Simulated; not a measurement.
# Optical response of a layer of ZnCl2 (model structure)

Wanted: the polarisability per area and the absorbance of a ZnCl2 (model structure) sheet. The structure is a model built here, which may or may not match a known phase.

Main program and level: unnamed code; DFT, PBE, plane-wave PAW, default files, scalar-relativistic, independent-particle optical response without local fields.

## Step 1: Starting point

The cell holds 3 atoms: 1 Zn and 2 Cl. Its edges and angles: a = 3.631 Å, b = 3.631 Å, c = 29.289 Å, α = 90.0°, β = 90.0°, γ = 60.0°. All Cd replaced by Zn in a single layer of CdCl2. Vacuum lies along c. The height across the vacuum is the one that the program set for its solve, not the one typed.

## Step 2: Relaxation

Spectra hang on bond lengths, so the cell is first brought to its minimum.

This step: DFT, PBE, plane-wave PAW, default files, scalar-relativistic, relaxation.

input.yaml reads:

```yaml
crystal:
  lattice:
    - [3.63094828, 0.0, 0.0]
    - [1.81547414, 3.14449344, 0.0]
    - [0.0, 0.0, 18.91]
  atoms:
    - { symbol: Zn, position: [0.66666667, 0.66666667, 0.5] }
    - { symbol: Cl, position: [0.0, 0.0, 0.5725656] }
    - { symbol: Cl, position: [0.33333333, 0.33333333, 0.4274344] }
  periodic: [true, true, false]
kpoints:
  mp_grid: { grid: [8, 8, 1] }
scf:
  occupations: { method: fermi_dirac, width: 0.05 }
hamiltonian:
  xc: pbe
  pseudopotentials: { kind: paw }
output:
  forces: true
  stress: true
relax:
  f_tol: 0.02
  max_steps: 50
  cell: {}
```

Started as:

```
$ dft run input.yaml --threads 4 --pin off --max-ram 8192MiB --backend cpu --events-out ev --progress --plain --runs-dir out
```

Numbers of over 12 decimals in the logs are rounded to 6 here.

The log of the run:

```text
Warning: crystal.periodic: the lattice vector that does not repeat stood 0.000° off the slab's normal, 18.910 Å along it as the deck builds it. The run solves the slab on a vector along the normal, 29.289 Å long, with every atom where it was (on the deck's vector they left 16.17 Å outside them, and the widest stretch free of ions among them is 1.37 Å). A fractional position that the run reports is one of the run's ce [...]
crystal.periodic: the lattice vector that does not repeat stood 0.000° off the slab's normal, 18.910 Å along it as the deck builds it. The run solves the slab on a vector along the normal, 29.289 Å long, with every atom where it was (on the deck's vector they left 16.17 Å outside them, and the widest stretch free of ions among them is 1.37 Å). A fractional position that the run reports is one of the run's cell, which [...]
Engine: dft, x86_64-unknown-linux-gnu
Pseudopotentials: kind: paw
Pseudopotential: Zn, paw, valence charge 12, recommended cutoff 420 eV (normal), Zn.paw
Pseudopotential: Cl, paw, valence charge 7, recommended cutoff 420 eV (normal), Cl.paw
Functional definition: PBE
  parameter kappa = 0.804
  parameter beta = 0.066725
  exchange = pbe_x(kappa = kappa, mu = beta*pi^2/3)
  correlation = pbe_c(beta = beta)
Crystal: 3 atoms, lattice volume = 334.405 Å³
Basis set: ecut = 420 eV, 6457 PW (Γ), exchange–correlation on 50×50×400 points (8 copies of the dense FFT grid, shifted against one another)
Bands: 17, of which v1, the nominal top of the filled ones, is band 13 counted from 1 (12 counted from 0)
Symmetry: 12 space group operations
Space group: P-3m1 (ITA 164), of the structure as read, at distance tolerance 6.9e-5 Å
k-points: 10 of 64
Non-local potential: Zn, projectors of the file, l = 0: 2, l = 1: 2, l = 2: 3, l = 3: 1
Non-local potential: Cl, projectors of the file, l = 0: 2, l = 1: 2, l = 2: 2
PAW form: soft (Blöchl's): semilocal exchange-correlation on the pseudo side does not see the compensation charge
PAW one-centre angular grid: Zn, 590 points (default); XC on 64 Gauss nodes
PAW one-centre angular grid: Cl, 110 points (default); XC on 64 Gauss nodes
Initial density: superposition of atomic densities (neutral atoms: chi_scale 0, normalization atom), corrected by the library's trained network
Initial wavefunctions: pseudopotential atomic-orbital guess
Functional: x = pbe(κ = 0.804, μ = 0.219515), c = pbe(β = 0.066725)
SCF iter   1: F=—  HF=-5481.281589 eV  |F-HF|=—  |Δ(HF+E_count)|=         —  Δρ=5.30e-4  dr2=6.55e-4  ethr=1.77e-3  ⟨swp⟩=12.8  Hψ=1528  notcnv=0
preconditioner: auto → none  [insulator: Δε(μ)=4.360 eV  Ē_g=12.140 eV  σ=0.050 eV  W_gap=1.00  n_scr=16 (ndim 8)  ℏωp=10.4 eV  f_vac=0.784  D(μ)=0.00/eV (n_scr^D=0)  ε∞_Penn≈1.7]
SCF iter   2: F=—  HF=-5481.283139 eV  |F-HF|=—  |Δ(HF+E_count)|=   1.55e-3  Δρ=3.44e-4  dr2=9.16e-4  ethr=2.52e-6  ⟨swp⟩=3.6  Hψ=586  notcnv=0
SCF iter   3: F=—  HF=-5481.282956 eV  |F-HF|=—  |Δ(HF+E_count)|=   1.82e-4  Δρ=1.72e-4  dr2=4.72e-5  ethr=2.52e-6  ⟨swp⟩=2.7  Hψ=273  notcnv=0
SCF iter   4: F=—  HF=-5481.283022 eV  |F-HF|=—  |Δ(HF+E_count)|=   6.59e-5  Δρ=6.50e-5  dr2=3.88e-5  ethr=1.81e-7  ⟨swp⟩=3.0  Hψ=386  notcnv=0
SCF iter   5: F=—  HF=-5481.283015 eV  |F-HF|=—  |Δ(HF+E_count)|=   6.73e-6  Δρ=4.70e-5  dr2=3.89e-6  ethr=1.49e-7  ⟨swp⟩=2.4  Hψ=309  notcnv=0
SCF iter   6: F=-5481.283015 eV  HF=-5481.283015 eV  |F-HF|=1.13e-7  |Δ(HF+E_count)|=   6.94e-7  Δρ=5.78e-6  dr2=9.94e-8  ethr=3.85e-10  ⟨swp⟩=6.0  Hψ=1070  notcnv=0
SCF 1 converged in 6 iterations: F = -5481.283015 eV  dr2 = 9.94e-8
  greatest PAW one-centre occupation: 0.990 electrons in one spin orbital (limit 2), on the Zn atom at site 0 (counted from 0), in its partial waves of l = 2
relax step   1: F+E_penalty+E_count = -5481.28301490 eV  Δ(F+E_penalty+E_count) = +0.000e0 eV  max|allowed force component| = 1.119e-1 eV/Å  Δτ_max = 0.0000 Å  P = -0.663 N/m  Ω = 334.405 Å³  fix = [c, alpha, beta]  reactions: c -0.000 N/m  (6 SCF iters, dr2 threshold 1.00e-7 eV, accepted)
Crystal: 3 atoms, lattice volume = 332.340 Å³
Basis set: ecut = 420 eV, 6433 PW (Γ), exchange–correlation on 50×50×400 points (8 copies of the dense FFT grid, shifted against one another)
Initial density: handed on by an earlier stage of this run
Initial wavefunctions: those handed on with the density
iter 1 solved again at ethr=1.06e-6 eV; its pass at ethr=3.10e-3 eV (dr2=2.75e-4 eV) is discarded
SCF iter   1: F=—  HF=-5481.286579 eV  |F-HF|=—  |Δ(HF+E_count)|=         —  Δρ=2.15e-4  dr2=2.53e-4  ethr=1.06e-6  ⟨swp⟩=3.4  Hψ=1318  notcnv=0
preconditioner: auto → none  [insulator: Δε(μ)=4.428 eV  Ē_g=12.213 eV  σ=0.050 eV  W_gap=1.00  n_scr=16 (ndim 8)  ℏωp=10.4 eV  f_vac=0.784  D(μ)=0.00/eV (n_scr^D=0)  ε∞_Penn≈1.7]
SCF iter   2: F=—  HF=-5481.286531 eV  |F-HF|=—  |Δ(HF+E_count)|=   4.81e-5  Δρ=1.30e-4  dr2=6.26e-5  ethr=9.72e-7  ⟨swp⟩=2.7  Hψ=268  notcnv=0
SCF iter   3: F=—  HF=-5481.286517 eV  |F-HF|=—  |Δ(HF+E_count)|=   1.43e-5  Δρ=5.69e-5  dr2=6.40e-6  ethr=2.41e-7  ⟨swp⟩=2.9  Hψ=345  notcnv=0
SCF iter   4: F=—  HF=-5481.286517 eV  |F-HF|=—  |Δ(HF+E_count)|=   6.58e-7  Δρ=2.78e-5  dr2=1.30e-6  ethr=2.46e-8  ⟨swp⟩=2.7  Hψ=338  notcnv=0
SCF iter   5: F=-5481.286517 eV  HF=-5481.286517 eV  |F-HF|=3.62e-8  |Δ(HF+E_count)|=   1.17e-7  Δρ=5.56e-6  dr2=5.10e-8  ethr=1.15e-9  ⟨swp⟩=6.2  Hψ=837  notcnv=0
SCF 2 converged in 5 iterations: F = -5481.286517 eV  dr2 = 5.10e-8
relax step   2: F+E_penalty+E_count = -5481.28651736 eV  Δ(F+E_penalty+E_count) = -3.502e-3 eV  max|allowed force component| = 1.012e-2 eV/Å  Δτ_max = 0.0102 Å  P = -0.301 N/m  Ω = 332.340 Å³  energy of the carried Pulay correction = +1.196e-4 eV  fix = [c, alpha, beta]  reactions: c -0.000 N/m  (5 SCF iters, dr2 threshold 3.00e-7 eV, accepted)
Crystal: 3 atoms, lattice volume = 329.644 Å³
Basis set: ecut = 420 eV, 6373 PW (Γ), exchange–correlation on 50×50×400 points (8 copies of the dense FFT grid, shifted against one another)
iter 1 solved again at ethr=1.48e-7 eV; its pass at ethr=3.10e-3 eV (dr2=3.84e-5 eV) is discarded
SCF iter   1: F=—  HF=-5481.287668 eV  |F-HF|=—  |Δ(HF+E_count)|=         —  Δρ=1.33e-4  dr2=6.07e-5  ethr=1.48e-7  ⟨swp⟩=4.8  Hψ=1464  notcnv=0
preconditioner: auto → none  [insulator: Δε(μ)=4.469 eV  Ē_g=12.235 eV  σ=0.050 eV  W_gap=1.00  n_scr=16 (ndim 8)  ℏωp=10.4 eV  f_vac=0.784  D(μ)=0.00/eV (n_scr^D=0)  ε∞_Penn≈1.7]
SCF iter   2: F=—  HF=-5481.287654 eV  |F-HF|=—  |Δ(HF+E_count)|=   1.41e-5  Δρ=5.87e-5  dr2=8.51e-6  ethr=1.48e-7  ⟨swp⟩=2.0  Hψ=295  notcnv=0
SCF iter   3: F=—  HF=-5481.287655 eV  |F-HF|=—  |Δ(HF+E_count)|=   5.75e-7  Δρ=2.99e-5  dr2=3.04e-6  ethr=3.27e-8  ⟨swp⟩=2.8  Hψ=356  notcnv=0
SCF iter   4: F=—  HF=-5481.287654 eV  |F-HF|=—  |Δ(HF+E_count)|=   1.00e-6  Δρ=1.00e-5  dr2=2.30e-7  ethr=1.17e-8  ⟨swp⟩=2.6  Hψ=327  notcnv=0
SCF iter   5: F=-5481.287654 eV  HF=-5481.287654 eV  |F-HF|=7.99e-9  |Δ(HF+E_count)|=   3.87e-8  Δρ=3.28e-6  dr2=1.57e-8  ethr=5.38e-10  ⟨swp⟩=6.0  Hψ=770  notcnv=0
SCF 3 converged in 5 iterations: F = -5481.287654 eV  dr2 = 1.57e-8
relax step   3: F+E_penalty+E_count = -5481.28765392 eV  Δ(F+E_penalty+E_count) = -1.137e-3 eV  max|allowed force component| = 1.102e-2 eV/Å  Δτ_max = 0.0028 Å  P = -0.037 N/m  Ω = 329.644 Å³  energy of the carried Pulay correction = +2.769e-4 eV  fix = [c, alpha, beta]  reactions: c -0.000 N/m  (5 SCF iters, dr2 threshold 1.40e-7 eV, accepted)
Initial wavefunctions: pseudopotential atomic-orbital guess (no wavefunctions were taken with the density)
iter 1 solved again at ethr=3.41e-6 eV; its pass at ethr=3.10e-3 eV (dr2=8.87e-4 eV) is discarded
SCF iter   1: F=—  HF=-5481.287392 eV  |F-HF|=—  |Δ(HF+E_count)|=         —  Δρ=1.10e-5  dr2=1.39e-7  ethr=3.41e-6  ⟨swp⟩=4.2  Hψ=2145  notcnv=0
eigensolver tolerance schedule: the retry pair's looser diagonalisation over-reported the residual by 6392.79 of it (diagonalisation noise at an unbounded share of the residual, at the tolerance the schedule requests for it); recorded, not acted on — ethr = c·dr2/N_el stays at c = 1.0e-1
preconditioner: auto → none  [insulator: Δε(μ)=4.466 eV  Ē_g=12.230 eV  σ=0.050 eV  W_gap=1.00  n_scr=16 (ndim 8)  ℏωp=10.4 eV  f_vac=0.784  D(μ)=0.00/eV (n_scr^D=0)  ε∞_Penn≈1.7]
SCF iter   2: F=—  HF=-5481.287376 eV  |F-HF|=—  |Δ(HF+E_count)|=   1.57e-5  Δρ=1.15e-5  dr2=2.02e-7  ethr=5.33e-10  ⟨swp⟩=4.6  Hψ=581  notcnv=0
SCF iter   3: F=—  HF=-5481.287377 eV  |F-HF|=—  |Δ(HF+E_count)|=   7.53e-8  Δρ=4.72e-6  dr2=8.72e-8  ethr=5.33e-10  ⟨swp⟩=2.1  Hψ=281  notcnv=0
SCF iter   4: F=—  HF=-5481.287377 eV  |F-HF|=—  |Δ(HF+E_count)|=   5.16e-8  Δρ=7.80e-7  dr2=1.84e-9  ethr=3.35e-10  ⟨swp⟩=2.5  Hψ=311  notcnv=0
SCF iter   5: F=—  HF=-5481.287377 eV  |F-HF|=—  |Δ(HF+E_count)|=  6.02e-10  Δρ=1.79e-7  dr2=8.41e-11  ethr=7.09e-12  ⟨swp⟩=2.9  Hψ=370  notcnv=0
SCF iter   6: F=-5481.287377 eV  HF=-5481.287377 eV  |F-HF|=3.37e-11  |Δ(HF+E_count)|=  6.37e-11  Δρ=6.80e-8  dr2=7.02e-12  ethr=1.00e-12  ⟨swp⟩=8.9  Hψ=1154  notcnv=0
SCF 4 converged in 6 iterations: F = -5481.287377 eV  dr2 = 7.02e-12
relax step   4: F+E_penalty+E_count = -5481.28737651 eV  Δ(F+E_penalty+E_count) = +2.774e-4 eV  max|allowed force component| = 1.114e-2 eV/Å  Δτ_max = 0.0000 Å  P = -0.037 N/m  Ω = 329.644 Å³  fix = [c, alpha, beta]  reactions: c -0.000 N/m  stress off target by 3.69e-2 N/m on what of the cell is left free  SCF on the basis re-selected at this cell (its energy is not comparable with the rows above)  (6 SCF iters)
basis re-selected at this cell: Δ(F+E_penalty+E_count) = +2.774e-4 eV, ΔP = -0.000 N/m vs the last step (what re-selecting the basis moved, of the pressure what is left beyond the Pulay correction that the steps carried, after the strain that the cell walked since its last selection, with what the two solves' SCF thresholds leave and, on support functions, any second-order correction that the steps lacked; it is no m [...]
SCF converged after 6 iterations
Free energy (F): -5481.287377 eV
Harris-Foulkes:  -5481.287377 eV  (|F-HF|=3.37e-11)
Internal energy: -5481.287377 eV  (E = F + TS)
E sigma→0 (E₀):  -5481.287377 eV
Fermi energy:    -5.596308 eV
--- Per-component energies (eV) ---
  E_band       = -323.528136
  E_kinetic    = 451.963427
  E_local      = -35106.572875  (includes V_loc(G=0)·N_el)
  E_nonlocal   = 676.596285
  E_hartree    = 17173.931078
  E_xc         = -349.447207
  E_vxc        = -293.518575  (∫ρ·V_xc dr)
  E_paw        = -3151.806291  (= ΣΔE_a)
  E_vpaw       = -399.858441  (= ΣTr[D̂ρ^β])
  E_aug_tail   = -0.000180  (compensation charges beyond the density's cutoff)
  E_ewald      = 14824.048387
  E_smearing   = -0.000000  (= −TS)
  E_closure    = -0.000000  (closes the sum)
  Σ components = -5481.287377   (vs F -5481.287377, Δ=0.00e0)
--- Forces (eV/Å), atoms counted from 1 ---
  atom   1  Zn     0.00000000     0.00000000     0.00000000
  atom   2  Cl    -0.00000000    -0.00000000     0.01114284
  atom   3  Cl    -0.00000000     0.00000000    -0.01114284
  max |Σ_I F_I| component: 4.63e-17 eV/Å
--- 2D stress c σ (N/m, compression-positive) ---
       -0.036926       0.000000       0.000000
        0.000000      -0.036926      -0.000000
        0.000000      -0.000000      -0.000000
  P = ½ c Tr σ = -0.0369 N/m
--- Relaxed structure (3 steps of the walk, 3 accepted, 1 SCFs on fresh bases) ---
  F+E_penalty+E_count = -5481.28737651 eV   max|allowed force component| = 1.114e-2 eV/Å   (the final SCF, on the basis selected at the relaxed cell)
  cell:  # Å, volume = 329.6441 Å³
    - [3.605007, 0, 0]
    - [1.802503, 3.122027, 0]
    - [0, 0, 29.288861984]
  atoms:
    - { symbol: Zn, position: [0.666667, 0.666667, 0.322819] }
    - { symbol: Cl, position: [1.5109444017439869e-19, 0, 0.369417] }
    - { symbol: Cl, position: [0.333333, 0.333333, 0.276221] }
```

The job ended after 4.3 s (4 threads of Intel Xeon Platinum 8488C (Sapphire Rapids), shared host; peak memory 0.65 GiB).

With the open boundary the program solves in a cell lengthened to 29.3 Å along the normal; volumes below are of that cell.

The steps of the relaxation:

| step | energy less that of the first step (eV) | largest force component (eV/Å) | volume (Å³) |
| --- | --- | --- | --- |
| 1 | 0.0000 | 0.1119 | 334.41 |
| 2 | -0.0035 | 0.0101 | 332.34 |
| 3 | -0.0046 | 0.0110 | 329.64 |
| 4* | -0.0044 | 0.0111 | 329.64 |

Relaxation steps marked * repeat the geometry before them on a plane-wave basis chosen anew for their cell, so energy and pressure can jump there.

The run keeps the 12 symmetry operations that it works with, so distortions that break them were not tested.

| cell as run | before | after | change |
| --- | --- | --- | --- |
| a (Å) | 3.631 | 3.605 | -0.7 % |
| b (Å) | 3.631 | 3.605 | -0.7 % |

The relaxed structure:

```
Zn Cl
1.0
     3.60501    0.00000    0.00000
     1.80250    3.12203    0.00000
     0.00000    0.00000   29.28886
Zn Cl
1 2
Direct
  0.66667 0.66667 0.32282
  0.00000 0.00000 0.36942
  0.33333 0.33333 0.27622
```

The relaxation ends with a largest force component of 0.011 eV/Å.

## Step 3: Ground state and bands

First the ground state: is it a metal or has it a gap?

This step: DFT, PBE, plane-wave PAW, default files, scalar-relativistic, ground state.

The cell differs from the one that the last finished run ended in (c 29.289 → 17.730 Å).

input.yaml reads:

```yaml
crystal:
  lattice:
    - [3.605006651, 0.0, 0.0]
    - [1.8025033255, 3.1220273406, 0.0]
    - [0.0, 0.0, 17.73]
  atoms:
    - { symbol: Zn, position: [0.6666666667, 0.6666666667, 0.5] }
    - { symbol: Cl, position: [0.0, 0.0, 0.5769770589] }
    - { symbol: Cl, position: [0.3333333333, 0.3333333333, 0.4230229411] }
kpoints:
  mp_grid: { grid: [9, 9, 1] }
  band_path:
    path:
      - [0.0, 0.0, 0.0]
      - [0.0, -0.5, 0.0]
      - [0.33333333, -0.33333333, 0.0]
      - [0.0, 0.0, 0.0]
    npoints: 20
scf:
  occupations: { method: fermi_dirac, width: 0.05 }
  n_extra_bands: 7
hamiltonian:
  xc: pbe
  pseudopotentials: { kind: paw }
output:
  forces: true
  stress: true
  populations: true
  write_bands: true
```

The log of the run:

```text
[...]
Crystal: 3 atoms, lattice volume = 199.550 Å³
Basis set: ecut = 420 eV, 3875 PW (Γ), exchange–correlation on 50×50×240 points (8 copies of the dense FFT grid, shifted against one another)
Bands: 20, of which v1, the nominal top of the filled ones, is band 13 counted from 1 (12 counted from 0)
Symmetry: 12 space group operations
[...]
k-points: 12 of 81
[...]
SCF iter   1: F=—  HF=-5481.284317 eV  |F-HF|=—  |Δ(HF+E_count)|=         —  Δρ=8.22e-4  dr2=1.30e-3  ethr=1.77e-3  ⟨swp⟩=7.5  Hψ=1507  notcnv=0  defer=6
[...]
SCF iter   8: F=-5481.287387 eV  HF=-5481.287387 eV  |F-HF|=5.92e-8  |Δ(HF+E_count)|=   2.62e-7  Δρ=3.75e-6  dr2=7.31e-8  ethr=3.85e-10  ⟨swp⟩=11.4  Hψ=1379  notcnv=0
SCF 1 converged in 8 iterations: F = -5481.287387 eV  dr2 = 7.31e-8
[...]
NSCF: frozen V_eff on 61 k-points
SCF converged after 8 iterations
Free energy (F): -5481.287387 eV
[...]
Internal energy: -5481.287387 eV  (E = F + TS)
E sigma→0 (E₀):  -5481.287387 eV
Fermi energy:    -2.099425 eV
[...]
--- Forces (eV/Å), atoms counted from 1 ---
  atom   1  Zn     0.00000000     0.00000000     0.00000000
  atom   2  Cl     0.00000000    -0.00000000     0.01106558
  atom   3  Cl     0.00000000     0.00000000    -0.01106558
  max |Σ_I F_I| component: 9.25e-18 eV/Å
--- Stress (GPa, compression-positive) ---
       -0.021070       0.000000      -0.000000
        0.000000      -0.021070      -0.000000
       -0.000000       0.000000       0.024406
  P = ⅓ Tr σ = -0.0059 GPa (-0.059 kbar)
--- Band table (eV; the first three rows and the last of 12) ---
  k-point 0: bands = [... 9 lower, -4.8193, -4.8193, -4.4128, -4.4128, 0.0661, 2.1287, 3.2085, 3.2597, ... 3 higher]
  k-point 1: bands = [... 9 lower, -5.0114, -4.9840, -4.7084, -4.4004, 0.4326, 2.5912, 3.2762, 3.4248, ... 3 higher]
  k-point 2: bands = [... 9 lower, -5.3375, -5.3295, -4.8715, -4.4179, 0.8766, 2.9125, 3.7475, 3.9550, ... 3 higher]
  k-point 11: bands = [... 9 lower, -6.8030, -6.4473, -4.7807, -4.7807, 1.0141, 4.5638, 4.5638, 5.9054, ... 3 higher]
--- Löwdin populations: 3 sites ---
  site symbol       q [e]
     0     Zn     10.6672
     1     Cl      7.5689
     2     Cl      7.5689
  spilling = 0.007504 (of n_electrons = 26.000000)
```

Run time: 1.9 s. Hardware: 4 threads; peak memory 0.55 GiB; 6.8 s of CPU time.

Reading the cycles: dr2 is the Hartree energy of the density residual (eV), the measure of convergence; HF is the Harris–Foulkes estimate of the energy, which meets the free energy F at convergence.

Numbers from this step:

```
free energy                  : -5481.2874 eV
Fermi energy                 : -2.099 eV
gap by band count            : 4.466 eV
electrons                    : 26
symmetry operations          : 12
gap on the k-mesh            : 4.466 eV
gap on the path              : 4.466 eV
least direct gap on the path : 4.479 eV
```

There is a gap, 4.47 eV on the path, so no carriers' term is needed. The cell is left with forces up to 0.01 eV/Å after its relaxation.

The electronic bands at the labelled points (eV, zero at the Fermi level; v1 is the highest filled band, c1 the lowest empty one):

| point | v4 | v3 | v2 | v1 | c1 | c2 | c3 | c4 |
| --- | --- | --- | --- | --- | --- | --- | --- | --- |
| Γ | -2.72 | -2.72 | -2.31 | -2.31 | 2.17 | 4.23 | 5.31 | 5.36 |
| halfway | -3.37 | -3.33 | -2.73 | -2.33 | 2.98 | 5.03 | 6.03 | 6.23 |
| M | -3.85 | -3.73 | -2.56 | -2.40 | 2.37 | 5.13 | 6.82 | 7.13 |
| halfway | -4.31 | -3.85 | -2.70 | -2.54 | 2.82 | 5.93 | 6.91 | 7.43 |
| K | -4.70 | -4.35 | -2.68 | -2.68 | 3.11 | 6.66 | 6.66 | 8.01 |
| halfway | -4.04 | -3.12 | -2.73 | -2.54 | 3.13 | 5.70 | 5.83 | 6.63 |
| Γ | -2.72 | -2.72 | -2.31 | -2.31 | 2.17 | 4.23 | 5.31 | 5.36 |

[end of part 1 of 2]

[Logs are printed without paths, hosts, clocks, repeated set-up lines and the standing remarks that a program may print on its own settings, such as how far it seeks lower states.]

[Hosts, paths, dates, database ids (printed as entryN), source tags and the programs' standing remarks are cut or masked in the printed files.]
